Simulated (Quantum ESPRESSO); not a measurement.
## Selenium (P3_121): potentials for phonons

Wanted: the same phonon run on Selenium (P3_121) at several levels.

Method: DFT LDA, scalar-relativistic, plane waves, GBRV ultrasoft pseudopotentials, in Quantum ESPRESSO 7.5.

### 1. Starting point

The structure is trigonal, space group P3_121 (No. 152). The conventional cell has a = 4.366 Å, b = 4.366 Å, c = 4.954 Å, α = 90.00°, β = 90.00°, γ = 120.00°. Nearest to Se lie 2 Se at 2.37 Å.

### 2. A first look

A cheap run with smearing and empty bands tells whether the crystal has a gap, which decides between fixed occupations and smearing later on.

probe.in reads:

```
&control
   calculation = 'scf'
   prefix = 'x'
   outdir = './tmp'
   pseudo_dir = './pseudo'
   tprnfor = .true.
   tstress = .true.
   verbosity = 'high'
/
&system
   ibrav = 4
   celldm(1) = 8.25092221
   celldm(3) = 1.13453346
   nat = 3
   ntyp = 1
   ecutwfc = 40.0
   ecutrho = 240.0
   occupations = 'smearing'
   smearing = 'gaussian'
   degauss = 0.01
/
&electrons
   conv_thr = 1.0d-07
   mixing_beta = 0.7
   electron_maxstep = 100
/
ATOMIC_SPECIES
 Se     78.9710  Se.upf
ATOMIC_POSITIONS crystal
 Se     0.225400000   0.000000000   0.333333330
 Se     0.000000000   0.225400000   0.666666670
 Se     0.774600000   0.774600000   0.000000000
K_POINTS automatic
 6 6 4 0 0 0
```

The run is started by

```sh
$ OMP_NUM_THREADS=1 mpirun -n 4 pw.x -nk 4 -in probe.in > probe.out
```

Log:

```text
[banners, grids, parts of the stress and lines that vanish by symmetry left out]
Program PWSCF v.7.5
     bravais-lattice index     =            4
     lattice parameter (alat)  =       8.2509  a.u.
[...]
kinetic-energy cutoff     =      40.0000  Ry
     charge density cutoff     =     240.0000  Ry
     scf convergence threshold =      1.0E-07
[...]
Exchange-correlation= SLA  PZ   NOGX NOGC
                           (   1   1   0   0   0   0   0)
[...]
6 Sym. Ops. (no inversion) found ( 4 have fractional translation)
[...]
(     0          1          0      )
                  (     0          0          1      )
[...]
(  0.0000000  1.0000000  0.0000000 )
                  (  0.0000000  0.0000000  1.0000000 )
[...]
(    -1         -1          0      )       (  0.0000000 )
[...]
(     1          0          0      )
                  (     0          0         -1      )
[...]
(  0.8660254  0.5000000  0.0000000 )
                  (  0.0000000  0.0000000 -1.0000000 )
[...]
number of k points=    24  Gaussian smearing, width (Ry)=  0.0100
[...]
End of self-consistent calculation
[...]
the Fermi energy is     4.9559 ev
!    total energy              =    -129.55331553 Ry
[...]
convergence has been achieved in   6 iterations
[...]
atom    1 type  1   force =     0.00931440   -0.00000000    0.00000000
     atom    2 type  1   force =    -0.00465720    0.00806651    0.00000000
     atom    3 type  1   force =    -0.00465720   -0.00806651    0.00000000
[...]
Total force =     0.016133     Total SCF correction =     0.000129
[...]
total   stress  (Ry/bohr**3)                   (kbar)     P=      -12.68
[...]
XML data file, charge density, pseudopotentials, collected wavefunctions

   JOB DONE.
```

Elapsed: 4 s, on 4 MPI ranks of Arm Neoverse V2, shared host; 16 s of CPU time.

Read from the output:

* volume per atom: 27.26 Å³
* pressure: -1.268 GPa
* gap on the k-mesh: 0.9121 eV

A gap of 0.91 eV opens on this mesh, so the crystal is taken as an insulator; the start stands at -1.3 GPa.

### 3. Relaxing the cell and atoms

The relaxation runs at a cutoff a fifth above that of the response, since stress converges more slowly with the basis than frequencies do. Forces and stress are brought to rest with tight thresholds.

relax.in reads:

```
&control
   calculation = 'vc-relax'
   prefix = 'x'
   outdir = './tmp'
   pseudo_dir = './pseudo'
   tprnfor = .true.
   tstress = .true.
   forc_conv_thr = 2.0d-05
   etot_conv_thr = 1.0d-07
   nstep = 40
/
&system
   ibrav = 4
   celldm(1) = 8.25092221
   celldm(3) = 1.13453346
   nat = 3
   ntyp = 1
   ecutwfc = 48
   ecutrho = 288.0
   occupations = 'fixed'
   nbnd = 11
/
&electrons
   conv_thr = 1.0d-11
   mixing_beta = 0.7
   electron_maxstep = 100
/
&ions
/
&cell
   press_conv_thr = 0.2
/
ATOMIC_SPECIES
 Se     78.9710  Se.upf
ATOMIC_POSITIONS crystal
 Se     0.225400000   0.000000000   0.333333330
 Se     0.000000000   0.225400000   0.666666670
 Se     0.774600000   0.774600000   0.000000000
K_POINTS automatic
 6 6 6 0 0 0
```

The run is started by

```sh
$ OMP_NUM_THREADS=1 mpirun -n 4 pw.x -nk 4 -in relax.in > relax.out
```

Log:

```text
[banners, grids, parts of the stress and lines that vanish by symmetry left out]
[banner, memory and clock lines left out]
Program PWSCF v.7.5

[...]
kinetic-energy cutoff     =      48.0000  Ry
     charge density cutoff     =     288.0000  Ry
     scf convergence threshold =      1.0E-11
[...]
energy convergence thresh.=      1.0E-07
     force convergence thresh. =      2.0E-05
     press convergence thresh. =      2.0E-01
     Exchange-correlation= SLA  PZ   NOGX NOGC
                           (   1   1   0   0   0   0   0)
[...]
6 Sym. Ops. (no inversion) found ( 4 have fractional translation)
[...]
number of k points=    34
[...]
End of self-consistent calculation
[...]
highest occupied, lowest unoccupied level (ev):     4.4955    5.4079
!    total energy              =    -129.55360297 Ry
[...]
convergence has been achieved in   8 iterations
[...]
atom    1 type  1   force =     0.00923387    0.00000000    0.00000000
     atom    2 type  1   force =    -0.00461694    0.00799677    0.00000000
     atom    3 type  1   force =    -0.00461694   -0.00799677    0.00000000
     Total force =     0.015994     Total SCF correction =     0.000001
[...]
total   stress  (Ry/bohr**3)                   (kbar)     P=      -12.33
[...]
number of bfgs steps    =   0
[...]
CELL_PARAMETERS (alat=  8.25092221)
[...]
ATOMIC_POSITIONS (crystal)
Se               0.2265191319       -0.0000000000        0.3333333300
Se              -0.0000000000        0.2265191319        0.6666666700
Se               0.7734808681        0.7734808681        0.0000000000
[...]
New effective cutoffs (rho, wfc):  289.50   48.26
[...]
End of self-consistent calculation
[...]
highest occupied, lowest unoccupied level (ev):     4.5707    5.4770
!    total energy              =    -129.55421675 Ry
[...]
convergence has been achieved in   6 iterations
[...]
atom    1 type  1   force =     0.00868603    0.00000000    0.00000000
     atom    2 type  1   force =    -0.00434302    0.00752233    0.00000000
     atom    3 type  1   force =    -0.00434302   -0.00752233    0.00000000
     Total force =     0.015045     Total SCF correction =     0.000001
[...]
total   stress  (Ry/bohr**3)                   (kbar)     P=      -12.24
[...]
number of bfgs steps    =   1
[...]
WARNING: bfgs curvature condition failed, Theta= 0.820
[...]
CELL_PARAMETERS (alat=  8.25092221)
[...]
ATOMIC_POSITIONS (crystal)
Se               0.2281569808       -0.0000000000        0.3333333300
[...]
New effective cutoffs (rho, wfc):  291.96   48.67
[...]
End of self-consistent calculation
[...]
highest occupied, lowest unoccupied level (ev):     4.6845    5.5808
!    total energy              =    -129.55509916 Ry
[...]
convergence has been achieved in   6 iterations
[...]
atom    1 type  1   force =     0.00801586    0.00000000   -0.00000000
     atom    2 type  1   force =    -0.00400793    0.00694194    0.00000000
     atom    3 type  1   force =    -0.00400793   -0.00694194   -0.00000000
     Total force =     0.013884     Total SCF correction =     0.000001
[...]
total   stress  (Ry/bohr**3)                   (kbar)     P=      -11.93
[...]
number of bfgs steps    =   2
[...]
CELL_PARAMETERS (alat=  8.25092221)
[...]
total   stress  (Ry/bohr**3)                   (kbar)     P=       -2.63
[...]
number of bfgs steps    =  12
[...]
highest occupied, lowest unoccupied level (ev):     6.7042    6.9549
!    total energy              =    -129.56505850 Ry
[...]
convergence has been achieved in   6 iterations
[...]
Total force =     0.001587     Total SCF correction =     0.000000
[...]
total   stress  (Ry/bohr**3)                   (kbar)     P=       -0.81
[...]
number of bfgs steps    =  13
[...]
highest occupied, lowest unoccupied level (ev):     6.6767    6.9392
!    total energy              =    -129.56506960 Ry
[...]
convergence has been achieved in   6 iterations
[...]
Total force =     0.000007     Total SCF correction =     0.000000
[...]
total   stress  (Ry/bohr**3)                   (kbar)     P=       -0.00
[...]
number of bfgs steps    =  14
[...]
New effective cutoffs (rho, wfc):  353.18   58.84
[...]
highest occupied, lowest unoccupied level (ev):     6.6720    6.9396
!    total energy              =    -129.56506993 Ry
[...]
convergence has been achieved in   6 iterations
[...]
atom    2 type  1   force =    -0.00000635    0.00001100   -0.00000000
     atom    3 type  1   force =    -0.00000635   -0.00001100    0.00000000
     Total force =     0.000022     Total SCF correction =     0.000000
[...]
total   stress  (Ry/bohr**3)                   (kbar)     P=        0.01
[...]
number of bfgs steps    =  15
[...]
CELL_PARAMETERS (alat=  8.25092221)
[...]
ATOMIC_POSITIONS (crystal)
[...]
New effective cutoffs (rho, wfc):  353.15   58.83
[...]
End of self-consistent calculation
[...]
highest occupied, lowest unoccupied level (ev):     6.6715    6.9398
!    total energy              =    -129.56506994 Ry
[...]
convergence has been achieved in   5 iterations
[...]
atom    1 type  1   force =     0.00000021   -0.00000000    0.00000000
     atom    2 type  1   force =    -0.00000010    0.00000018   -0.00000000
     atom    3 type  1   force =    -0.00000010   -0.00000018    0.00000000
     Total force =     0.000000     Total SCF correction =     0.000000
[...]
total   stress  (Ry/bohr**3)                   (kbar)     P=        0.00
[...]
bfgs converged in  17 scf cycles and  16 bfgs steps
[...]
End of BFGS Geometry Optimization
     Final enthalpy           =    -129.5650699368 Ry
     File ./tmp/x.bfgs deleted, as requested
[...]
CELL_PARAMETERS (alat=  8.25092221)
[...]
ATOMIC_POSITIONS (crystal)
[...]
Se              -0.0000000000        0.2565686568        0.6666666700
Se               0.7434313432        0.7434313432       -0.0000000000
[...]
Final scf calculation at the relaxed structure.
[...]
kinetic-energy cutoff     =      48.0000  Ry
     charge density cutoff     =     288.0000  Ry
     scf convergence threshold =      1.0E-13
[...]
press convergence thresh. =      2.0E-01
     Exchange-correlation= SLA  PZ   NOGX NOGC
                           (   1   1   0   0   0   0   0)
[...]
6 Sym. Ops. (no inversion) found ( 4 have fractional translation)
[...]
number of k points=    34
[...]
c_bands:  1 eigenvalues not converged
[...]
End of self-consistent calculation
[...]
highest occupied, lowest unoccupied level (ev):     6.6715    6.9399
!    total energy              =    -129.56502722 Ry
[...]
convergence has been achieved in  10 iterations
[...]
atom    1 type  1   force =     0.00000302   -0.00000000    0.00000000
     atom    2 type  1   force =    -0.00000151    0.00000261   -0.00000000
     atom    3 type  1   force =    -0.00000151   -0.00000261   -0.00000000
     Total force =     0.000005     Total SCF correction =     0.000000
[...]
total   stress  (Ry/bohr**3)                   (kbar)     P=        0.11
[...]
XML data file, charge density, pseudopotentials, collected wavefunctions
```

The job ended after 98 s (4 MPI ranks).

The steps of the relaxation:

```
step  energy less that of the first step (eV)  largest force (eV/Å)  pressure (GPa)  volume (Å³)
   1                                   0.0000                0.2374           -1.23        81.78
   2                                  -0.0084                0.2233           -1.22        81.27
   3                                  -0.0204                0.2061           -1.19        80.51
   4                                  -0.0371                0.1887           -1.11        79.39
   5                                  -0.0603                0.1699           -0.93        77.77
   6                                  -0.0903                0.1482           -0.55        75.42
   7                                  -0.1226                0.1198            0.24        72.08
   8                                  -0.1370                0.0582            1.69        67.94
   9                                  -0.1428                0.0087            0.82        68.92
  10                                  -0.1483                0.0775           -0.03        69.28
  11                                  -0.1510                0.1145           -0.33        69.09
  12                                  -0.1531                0.1142           -0.38        68.79
  13                                  -0.1548                0.0797           -0.26        68.62
  14                                  -0.1559                0.0236           -0.08        68.70
  15                                  -0.1560                0.0001            0.00        68.82
  16                                  -0.1560                0.0003            0.00        68.84
  17                                  -0.1560                0.0000            0.00        68.85
  18                                  -0.1554                0.0001            0.01        68.85
```

```
conventional cell, symmetrised  before  after   change
                         a (Å)   4.366  3.940   -9.8 %
                         b (Å)   4.366  3.940   -9.8 %
                         c (Å)   4.954  5.120   +3.4 %
              volume (Å³/atom)   27.26  22.95  -15.8 %
```

The atoms that moved most (Å, as changes of fractional coordinates times the final cell):

```
atom      dx      dy     dz  length
 Se1   0.123   0.000  0.000   0.123
 Se3  -0.061  -0.106  0.000   0.123
 Se2  -0.061   0.106  0.000   0.123
```

The relaxed structure:

```xyz
3
Lattice="3.9404 0.0000 0.0000 -1.9702 3.4125 0.0000 0.0000 0.0000 5.1200" Properties=species:S:1:pos:R:3 pbc="T T T"
Se    1.0110    0.0000    1.7067
Se   -0.5055    0.8755    3.4133
Se    1.4647    2.5370    0.0000
```

The last row of the table of steps is pw.x's closing run on a basis chosen anew for the final cell, so its energy can jump.

Numbers from this step:

```yaml
volume_per_atom: 22.95 Å³
pressure: 0.01133 GPa
gap_on_the_k_mesh: 0.2684 eV
```

The volume changes by -15.8 % from the cell with which this run began.

### 4. Self-consistent run for the response

Perturbation theory inherits every error of the wavefunctions, so the threshold is set near the limit of the arithmetic. With a gap, occupations are fixed, which also allows the response to an electric field.

scf.in reads:

```
&control
   calculation = 'scf'
   prefix = 'x'
   outdir = './tmp'
   pseudo_dir = './pseudo'
   tprnfor = .true.
   tstress = .true.
/
&system
   ibrav = 4
   celldm(1) = 7.44633551
   celldm(3) = 1.29935447
   nat = 3
   ntyp = 1
   ecutwfc = 40.0
   ecutrho = 240.0
   occupations = 'fixed'
   nbnd = 11
/
&electrons
   conv_thr = 1.0d-12
   mixing_beta = 0.7
   electron_maxstep = 100
/
ATOMIC_SPECIES
 Se     78.9710  Se.upf
ATOMIC_POSITIONS crystal
 Se     0.256568657   0.000000000   0.333333333
 Se     0.000000000   0.256568657   0.666666667
 Se     0.743431343   0.743431343   0.000000000
K_POINTS automatic
 6 6 6 0 0 0
```

The run is started by

```sh
$ OMP_NUM_THREADS=1 mpirun -n 4 pw.x -nk 4 -in scf.in > scf.out
```

Log:

```text
[banners, grids, parts of the stress and lines that vanish by symmetry left out]
[banner, memory and clock lines left out]
Program PWSCF v.7.5

[...]
kinetic-energy cutoff     =      40.0000  Ry
     charge density cutoff     =     240.0000  Ry
     scf convergence threshold =      1.0E-12
[...]
Exchange-correlation= SLA  PZ   NOGX NOGC
                           (   1   1   0   0   0   0   0)
[...]
6 Sym. Ops. (no inversion) found ( 4 have fractional translation)
[...]
number of k points=    34
[...]
End of self-consistent calculation
[...]
highest occupied, lowest unoccupied level (ev):     6.6719    6.9401
!    total energy              =    -129.56483579 Ry
[...]
convergence has been achieved in   9 iterations
[...]
atom    1 type  1   force =     0.00001627   -0.00000000    0.00000000
     atom    2 type  1   force =    -0.00000813    0.00001409    0.00000000
     atom    3 type  1   force =    -0.00000813   -0.00001409    0.00000000
     Total force =     0.000028     Total SCF correction =     0.000000
[...]
total   stress  (Ry/bohr**3)                   (kbar)     P=       -0.33
[...]
XML data file, charge density, pseudopotentials, collected wavefunctions
```

The job ended after 5.3 s (4 MPI ranks).

Numbers from this step:

- pressure: -0.03367 GPa
- gap on the k-mesh: 0.2682 eV

The cell stands at -0.034 GPa, close enough for phonons.

(Continued in part 2 of 3.)

[Host names and launcher messages were left out of these logs when they were recorded.]

[Logs are printed without paths, hosts, clocks, repeated set-up lines and the standing remarks that a program may print on its own settings, such as how far it seeks lower states.]

[Hosts, paths, dates, database ids (printed as entryN), source tags and the programs' standing remarks are cut or masked in the printed files.]
